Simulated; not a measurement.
# B2Ru (Pmmn): Migdal–Eliashberg transition temperature

Wanted: λ, ω_log and Tc of B2Ru (Pmmn). The cell shown first is a relaxed one, from steps not shown here.

Calculated with an electronic-structure code; DFT PBEsol, scalar-relativistic, plane waves, PAW.

**What experiment says.**

For RuB2 (arc-melted polycrystal), “Possible multigap Type-I superconductivity in the layered Boride RuB2” (2017, arxiv:1709.06954) gives, by SQUID dc magnetic susceptibility at 10 Oe: superconducting transition temperature (Tc from peak in d(chi)/dT) 1.5 K.

### 1. The cell after earlier relaxation steps

It takes space group Pmmn (No. 59, orthorhombic). Conventional cell: a = 2.850 Å, b = 4.624 Å, c = 4.024 Å, α = 90.00°, β = 90.00°, γ = 90.00°. Nearest to B lie 3 B at 1.81 to 1.87 Å and 4 Ru at 2.16 to 2.26 Å. Nearest to Ru lie 8 B at 2.16 to 2.26 Å. Farther neighbours are not listed.

### 2. Coupling and resistivity: q 3×2×2, k 9×6×8, scattering 16×8×12

The run that gives the couplings also evaluates McMillan's and Allen and Dynes's formulas and, where asked, the Eliashberg equations, over a range of μ*.

The input, input.yaml:

```yaml
crystal:
  lattice:
    - [2.8504435642, 0.0, 0.0]
    - [0.0, 4.6243636364, 0.0]
    - [0.0, 0.0, 4.0241346484]
  atoms:
    - { symbol: B, position: [0.0, 0.8040076688, 0.362464336] }
    - { symbol: B, position: [0.0, 0.1959923312, 0.362464336] }
    - { symbol: B, position: [0.5, 0.3040076688, 0.637535664] }
    - { symbol: B, position: [0.5, 0.6959923312, 0.637535664] }
    - { symbol: Ru, position: [0.0, 0.0, 0.848471948] }
    - { symbol: Ru, position: [0.5, 0.5, 0.151528052] }
kpoints:
  mp_grid: { grid: [9, 6, 8] }
hamiltonian:
  xc: pbesol
scf:
  occupations: { method: methfessel_paxton, width: 0.2 }
output:
  eigenvalues: true
phonons:
  method: dfpt
  qmesh: [3, 2, 2]
  temperatures: { t_max: 1000, t_step: 50 }
  qpath:
    path:
      - [[0.0, 0.0, 0.0], [0.5, 0.0, 0.0], [0.5, 0.5, 0.0], [0.0, 0.5, 0.0], [0.0, 0.0, 0.0], [0.0, 0.0, 0.5], [0.5, 0.0, 0.5], [0.5, 0.5, 0.5], [0.0, 0.5, 0.5], [0.0, 0.0, 0.5]]
      - [[0.5, 0.0, 0.0], [0.5, 0.0, 0.5]]
    npoints: 6
  electrical_resistivity:
    mesh: [16, 8, 12]
    temperatures: [20.0, 50.0, 80.0, 100.0, 150.0, 200.0, 273.0, 300.0, 400.0, 500.0, 600.0, 800.0]
  superconductivity: { mesh: [16, 8, 12] }
```

Command:

```
> dft run input.yaml --threads 16 --pin off --max-ram 61440MiB --backend cuda --events-out ev --progress --plain --runs-dir out --max-vram 78GiB
```

Numbers of over 12 decimals in the logs are rounded to 6 here.

Log:

```text
Warning: phonons: the dynamical matrix that this run interpolates holds no multipole term above the dipole-dipole one, and a site of this crystal is no centre of inversion, so its interpolated transverse optical and acoustic branches and sound speeds can stay off near Gamma, and the density of states and the thermodynamics with them. What a run solves at a wave vector of phonons.qpoints, Gamma apart, where the deck admits one, is free of this, and under fd what a larger phonons.supercell samples
Engine: dft, aarch64-unknown-linux-gnu
Pseudopotentials: kind: paw
Pseudopotential: B, paw, valence charge 3, recommended cutoff 420 eV (normal), B.paw
Pseudopotential: Ru, paw, valence charge 16, recommended cutoff 420 eV (normal), Ru.paw
Functional definition: PBEsol
  exchange = pbesol_x
  correlation = pbesol_c
[...]
Crystal: 6 atoms, lattice volume = 53.044 Å³
Basis set: ecut = 420 eV, 1043 PW (Γ), exchange–correlation on 40×64×54 points (8 copies of the dense FFT grid, shifted against one another)
Bands: 28, of which v1, the nominal top of the filled ones, is band 22 counted from 1 (21 counted from 0)
Symmetry: 8 space group operations
k-points: 100 of 432
Non-local potential: B, projectors of the file, l = 0: 2, l = 1: 2, l = 2: 1
Non-local potential: Ru, projectors of the file, l = 0: 3, l = 1: 2, l = 2: 2, l = 3: 1
PAW form: soft (Blöchl's): semilocal exchange-correlation on the pseudo side does not see the compensation charge
PAW frozen core: B, regenerated for the run's functional, and the local potential with it (the file was generated under x = pbe(κ = 0.804, μ = 0.219515), c = pbe(β = 0.066725))
PAW frozen core: Ru, regenerated for the run's functional, and the local potential with it (the file was generated under x = pbe(κ = 0.804, μ = 0.219515), c = pbe(β = 0.066725))
PAW one-centre angular grid: B, 110 points (default); XC on 64 Gauss nodes
PAW one-centre angular grid: Ru, 590 points (default); XC on 64 Gauss nodes
Initial density: superposition of atomic densities (neutral atoms: chi_scale 0, normalization atom), corrected by the library's trained network
Initial wavefunctions: pseudopotential atomic-orbital guess
[...]
Functional: x = pbesol(κ = 0.804, μ = 0.123457), c = pbesol(β = 0.046)
SCF iter   1: F=—  HF=-12245.600449 eV  |F-HF|=—  |Δ(HF+E_count)|=         —  Δρ=7.69e-3  dr2=1.94e-2  ethr=1.77e-3  ⟨swp⟩=5.2  Hψ=11159  notcnv=0
preconditioner: auto → Kerker (q_TF=auto, 2.645 Å⁻¹)  [metal: Δε(μ)=0.058 eV  Ē_g=8.483 eV  σ=0.200 eV  W_gap=0.23  n_scr=14 (ndim 8)  ℏωp=27.0 eV  f_vac=0.000  D(μ)=1.41/eV (n_scr^D=8)]
SCF iter   2: F=—  HF=-12245.597190 eV  |F-HF|=—  |Δ(HF+E_count)|=   3.26e-3  S|Δr|=    0.00e0  Δρ=4.15e-3  dr2=7.02e-3  ethr=4.40e-5  ⟨swp⟩=1.9  Hψ=4306  notcnv=0
[...]
SCF iter  10: F=-12245.595342 eV  HF=-12245.595342 eV  |F-HF|=0.00e0  |Δ(HF+E_count)|=  3.64e-12  S|Δr|=    0.00e0  Δρ=3.79e-8  dr2=7.03e-13  ethr=1.00e-12  ⟨swp⟩=5.1  Hψ=11206  notcnv=0
SCF 1 converged in 10 iterations: F = -12245.595342 eV  dr2 = 7.03e-13
  greatest PAW one-centre occupation: 0.998 electrons in one spin orbital (limit 2), on the Ru atom at site 5 (counted from 0), in its partial waves of l = 0
[...]
iter 1 solved again at ethr=1.48e-7 eV; its pass at ethr=3.10e-3 eV (dr2=6.51e-5 eV) is discarded
SCF iter   1: F=—  HF=-12245.595256 eV  |F-HF|=—  |Δ(HF+E_count)|=         —  Δρ=1.27e-6  dr2=5.24e-10  ethr=1.48e-7  ⟨swp⟩=3.4  Hψ=18331  notcnv=0
eigensolver tolerance schedule: the retry pair's looser diagonalisation over-reported the residual by 124220.83 of it (diagonalisation noise at an unbounded share of the residual, at the tolerance the schedule requests for it); recorded, not acted on — ethr = c·dr2/N_el stays at c = 1.0e-1
preconditioner: auto → Kerker (q_TF=auto, 2.645 Å⁻¹)  [metal: Δε(μ)=0.003 eV  Ē_g=8.479 eV  σ=0.200 eV  W_gap=0.01  n_scr=14 (ndim 8)  ℏωp=27.0 eV  f_vac=0.000  D(μ)=1.44/eV (n_scr^D=10)]
SCF iter   2: F=—  HF=-12245.595342 eV  |F-HF|=—  |Δ(HF+E_count)|=   8.51e-5  S|Δr|=    0.00e0  Δρ=6.06e-7  dr2=9.67e-11  ethr=1.19e-12  ⟨swp⟩=4.0  Hψ=8481  notcnv=0
[...]
SCF 2 converged in 6 iterations: F = -12245.595342 eV  dr2 = 7.78e-12
[...]
SCF 3 converged in 10 iterations: F = -12245.595342 eV  dr2 = 7.10e-13
[...]
SCF converged after 10 iterations
[...]
mean free path at 50 K (of a tensor a third of its trace): 497 nm by what each carries, 374 by the Fermi surface alone
  Hall coefficient in a weak field at 50 K (a third of the trace): 2.806e-10 m³/C (as a tensor it moves by 12.4 % between the two finest meshes); by each state's relaxation time: 2.887e-10 m³/C; by a constant relaxation time: 3.432e-10 m³/C
  mean free path at 80 K (of a tensor a third of its trace): 93.2 nm by what each carries, 71.1 by the Fermi surface alone
  Hall coefficient in a weak field at 80 K (a third of the trace): 3.874e-10 m³/C (as a tensor it moves by 8.4 % between the two finest meshes); by each state's relaxation time: 3.297e-10 m³/C; by a constant relaxation time: 3.434e-10 m³/C
  mean free path at 100 K (of a tensor a third of its trace): 50.5 nm by what each carries, 39.6 by the Fermi surface alone
  Hall coefficient in a weak field at 100 K (a third of the trace): 4.307e-10 m³/C (as a tensor it moves by 7.2 % between the two finest meshes); by each state's relaxation time: 3.504e-10 m³/C; by a constant relaxation time: 3.434e-10 m³/C
  mean free path at 150 K (of a tensor a third of its trace): 21.6 nm by what each carries, 17.6 by the Fermi surface alone
  Hall coefficient in a weak field at 150 K (a third of the trace): 4.798e-10 m³/C (as a tensor it moves by 7.0 % between the two finest meshes); by each state's relaxation time: 3.828e-10 m³/C; by a constant relaxation time: 3.424e-10 m³/C
  mean free path at 200 K (of a tensor a third of its trace): 13.7 nm by what each carries, 11.2 by the Fermi surface alone
  Hall coefficient in a weak field at 200 K (a third of the trace): 5.021e-10 m³/C (as a tensor it moves by 7.0 % between the two finest meshes); by each state's relaxation time: 4.061e-10 m³/C; by a constant relaxation time: 3.405e-10 m³/C
  mean free path at 273 K (of a tensor a third of its trace): 8.99 nm by what each carries, 7.36 by the Fermi surface alone
  Hall coefficient in a weak field at 273 K (a third of the trace): 5.211e-10 m³/C (as a tensor it moves by 6.9 % between the two finest meshes); by each state's relaxation time: 4.301e-10 m³/C; by a constant relaxation time: 3.368e-10 m³/C
  mean free path at 300 K (of a tensor a third of its trace): 8.01 nm by what each carries, 6.53 by the Fermi surface alone
  Hall coefficient in a weak field at 300 K (a third of the trace): 5.257e-10 m³/C (as a tensor it moves by 6.8 % between the two finest meshes); by each state's relaxation time: 4.364e-10 m³/C; by a constant relaxation time: 3.352e-10 m³/C
  mean free path at 400 K (of a tensor a third of its trace): 5.75 nm by what each carries, 4.64 by the Fermi surface alone
  Hall coefficient in a weak field at 400 K (a third of the trace): 5.360e-10 m³/C (as a tensor it moves by 6.6 % between the two finest meshes); by each state's relaxation time: 4.515e-10 m³/C; by a constant relaxation time: 3.287e-10 m³/C
  mean free path at 500 K (of a tensor a third of its trace): 4.54 nm by what each carries, 3.63 by the Fermi surface alone
  Hall coefficient in a weak field at 500 K (a third of the trace): 5.401e-10 m³/C (as a tensor it moves by 6.5 % between the two finest meshes); by each state's relaxation time: 4.591e-10 m³/C; by a constant relaxation time: 3.216e-10 m³/C
  mean free path at 600 K (of a tensor a third of its trace): 3.78 nm by what each carries, 2.99 by the Fermi surface alone
  Hall coefficient in a weak field at 600 K (a third of the trace): 5.414e-10 m³/C (as a tensor it moves by 6.4 % between the two finest meshes); by each state's relaxation time: 4.631e-10 m³/C; by a constant relaxation time: 3.141e-10 m³/C
  mean free path at 800 K (of a tensor a third of its trace): 2.87 nm by what each carries, 2.24 by the Fermi surface alone
  Hall coefficient in a weak field at 800 K (a third of the trace): 5.391e-10 m³/C (as a tensor it moves by 6.4 % between the two finest meshes); by each state's relaxation time: 4.654e-10 m³/C; by a constant relaxation time: 2.989e-10 m³/C
  the resistivity times a path that all electrons share, by the Fermi surface of the deck's mesh alone (a third of the trace): 1.944e-15 Ω·m²
  not converged in the mesh (λ; λ_tr; the resistivity at 20 K by 85.55 %; the resistivity at 50 K by 149.29 %; the resistivity at 80 K by 134.60 %; the resistivity at 100 K by 128.89 %; the resistivity at 150 K by 124.86 %; the resistivity at 200 K by 124.14 %; the resistivity at 273 K by 123.49 %; the resistivity at 300 K by 123.05 %; the resistivity at 400 K by 120.87 %; the resistivity at 500 K by 118.20 %; the re [...]
  vibrations of 12 cells: unjudged by the run; compare a larger repeat
  the changes of the potential over all sites missed a rigid shift's by 0.00 % (the site terms' by 0.03 %)
  at the force constants' own smearing the fine mesh and the k-points of their solves give squared frequencies that differ by 6.2 % of the larger at the most, at (0, 0, 0)
--- Superconductivity: potentials and phonons of a 3×2×2 supercell ---
           mesh         λ    ħω_log (meV)  μ* declared at (meV)
        16×8×12    0.3887          30.383               44.348
          8×4×6    0.3549          30.400               44.454
  λ by the species' shares of the modes' patterns: B 0.1091, Ru 0.2796
  with the Fermi level up to 104.2 meV (the hardest mode) off, states and modes as they are: density of states 0.5293 to 0.7374 /eV of one spin and cell, λ 0.3153 to 0.4663
  transition temperature on the deck's mesh (K), isotropic and anisotropic, restricted to the Fermi surface (FSR) and over the full bandwidth (FBW), and the last with the density of states resolved in a narrower window:
        μ*   McMillan   Allen–Dynes      iso. FSR      iso. FBW    aniso. FSR    aniso. FBW  narrow window
      0.08      2.000         2.036         1.751         1.771         2.684         2.698          2.688
      0.10      1.252         1.273         1.069         1.090         1.842         1.866          1.849
      0.12      0.712         0.722         0.601         0.623         1.212         1.244          1.224
      0.13      0.512         0.520         0.434         0.456         0.967         1.001          0.980
      0.14      0.355         0.360         0.304         0.325         0.762         0.797          0.776
      0.16      0.148         0.150         0.134         0.150         0.455         0.490          0.470
      0.20      0.010         0.010    none_found    none_found         0.138         0.163          0.149
  none_found: no transition down to 0.1 K
  isotope coefficients −∂ln Tc/∂ln M under μ* = 0.13, the force constants as they are, of the isotropic transitions restricted to the Fermi surface and over the full bandwidth: B -0.118 and -0.121, Ru 0.331 and 0.332
  gaps at the Fermi level over the full bandwidth under μ* = 0.1, 0.466 K: 0.030 to 0.428 meV
  gaps at the Fermi level over the full bandwidth under μ* = 0.13, 0.250 K: -0.002 to 0.234 meV
  gaps at the Fermi level over the full bandwidth under μ* = 0.16, 0.123 K: -0.011 to 0.117 meV
  not converged in the mesh (λ, the transition temperature): between neighbouring meshes, the two finest first, λ moves by 8.71 % and the anisotropic transition temperature over the full bandwidth at μ* = 0.13 by 44.17 %; converged means that the two finest part by at most 2.00 % and 5.00 %
  vibrations of 12 cells: unjudged by the run; compare a larger repeat
  the changes of the potential over all sites missed a rigid shift's by 0.00 % (the site terms' by 0.03 %)
  at the force constants' own smearing the fine mesh and the k-points of their solves give squared frequencies that differ by 6.2 % of the larger at the most, at (0, 0, 0)
```

Elapsed: 72 s, on 1 × NVIDIA GB200 with 16 threads of Arm Neoverse V2, shared host; peak memory 3.1 GiB; 9.7 min of CPU time.

Reading the cycles: dr2 is the Hartree energy of the density residual (eV), the measure of convergence; HF is the Harris–Foulkes estimate of the energy, which meets the free energy F at convergence.

This step gave:

| Quantity | Value |
| --- | --- |
| volume per atom | 8.841 Å³/atom |
| metallic on mesh | yes |
| gap on the k-mesh | 0 eV |
| zero-point energy | 0.5341 eV/cell |
| share of imaginary modes in the plain interpolation between solved wavevectors | 0 |
| highest frequency, solved or plainly interpolated | 840.4 cm⁻¹ |
| Debye temperature (second moment) | 974 K |
| resistivity at 300 K | 30.19 μΩ cm, mean of the axes |
| coupling constant λ | 0.3887 |
| density of states at the Fermi level | 0.6049 states/eV a spin and cell |
| log mean phonon energy ħω_log | 30.38 meV |
| transport coupling constant λ_tr | 0.3381, 0.4551, 0.4338 (xx, yy, zz) |
| Drude plasma energy | 3.389, 3.797, 3.434 eV (xx, yy, zz) |
| resistivity times mean free path | 22.28, 15.73, 20.32 × 10⁻¹⁶ Ω m² (xx, yy, zz) |
| second-moment phonon energy ħω₂ | 44.35 meV |

An empty cell: under 1 mK by a formula, or no transition down to the floor of the Eliashberg search. Transition temperatures:

```
  μ*  McMillan Tc (K)  Allen–Dynes Tc (K)  isotropic Fermi-surface Tc (K)  isotropic full bandwidth Tc (K)  anisotropic Fermi-surface Tc (K)  anisotropic full bandwidth Tc (K)  anisotropic narrow window Tc (K)
0.08                2                2.04                            1.75                             1.77                              2.68                                2.7                              2.69
 0.1             1.25                1.27                            1.07                             1.09                              1.84                               1.87                              1.85
0.12            0.712               0.722                           0.601                            0.623                              1.21                               1.24                              1.22
0.13            0.512                0.52                           0.434                            0.456                             0.967                                  1                              0.98
0.14            0.355                0.36                           0.304                            0.325                             0.762                              0.797                             0.776
0.16            0.148                0.15                           0.134                             0.15                             0.455                               0.49                              0.47
 0.2           0.0101              0.0102                               -                                -                             0.138                              0.163                             0.149
```

The Eliashberg function α²F has structure finer than the step of the table below, so its rows give means over 2.5 meV, whole bins alone (the curve runs from 0.407 to 104 meV). Peaks (meV: height): α²F 25.64: 0.250, 27.27: 0.240, 32.97: 0.214, 66.35: 0.106, 83.45: 0.347, 85.08: 0.384, 89.15: 0.169; α²F tr 24.02: 0.293, 25.64: 0.281, 27.27: 0.242, 32.97: 0.229, 66.35: 0.0891, 76.94: 0.0613, 85.08: 0.313.

The Eliashberg function α²F by phonon energy; means over each step:

```
phonon energy (meV)      α²F   α²F tr
                2.5   9.5e-5   2.1e-5
                5.0   8.2e-4   4.3e-4
                7.5  0.00283  0.00218
               10.0  0.00992   0.0106
               12.5   0.0256   0.0306
               15.0   0.0436   0.0532
               17.5    0.103    0.117
               20.0    0.179    0.212
               22.5    0.218    0.265
               25.0    0.223    0.259
               27.5    0.205    0.204
               30.0    0.151    0.142
               32.5    0.148    0.152
               35.0   0.0488   0.0517
               37.5   2.7e-4   7.9e-5
               40.0        0        0
               42.5        0        0
               45.0        0        0
               47.5        0        0
               50.0   1.2e-4   1.7e-4
               52.5   0.0199   0.0224
               55.0   0.0518   0.0404
               57.5   0.0614   0.0515
               60.0   0.0422   0.0317
               62.5   0.0359   0.0227
               65.0   0.0626   0.0485
               67.5   0.0753   0.0631
               70.0   0.0196   0.0190
               72.5   0.0407   0.0406
               75.0   0.0514   0.0540
               77.5   0.0604   0.0523
               80.0   0.0286   0.0278
               82.5    0.212    0.194
               85.0    0.322    0.276
               87.5    0.175    0.148
               90.0    0.119   0.0916
               92.5   0.0658   0.0601
               95.0   0.0272   0.0237
               97.5   0.0152   0.0150
              100.0   0.0117   0.0137
              102.5  0.00723  0.00756
```

(Continued in part 2 of 2.)

[Logs are printed without paths, hosts, clocks, repeated set-up lines and the standing remarks that a program may print on its own settings, such as how far it seeks lower states.]

[Hosts, paths, dates, database ids (printed as entryN), source tags and the programs' standing remarks are cut or masked in the printed files.]
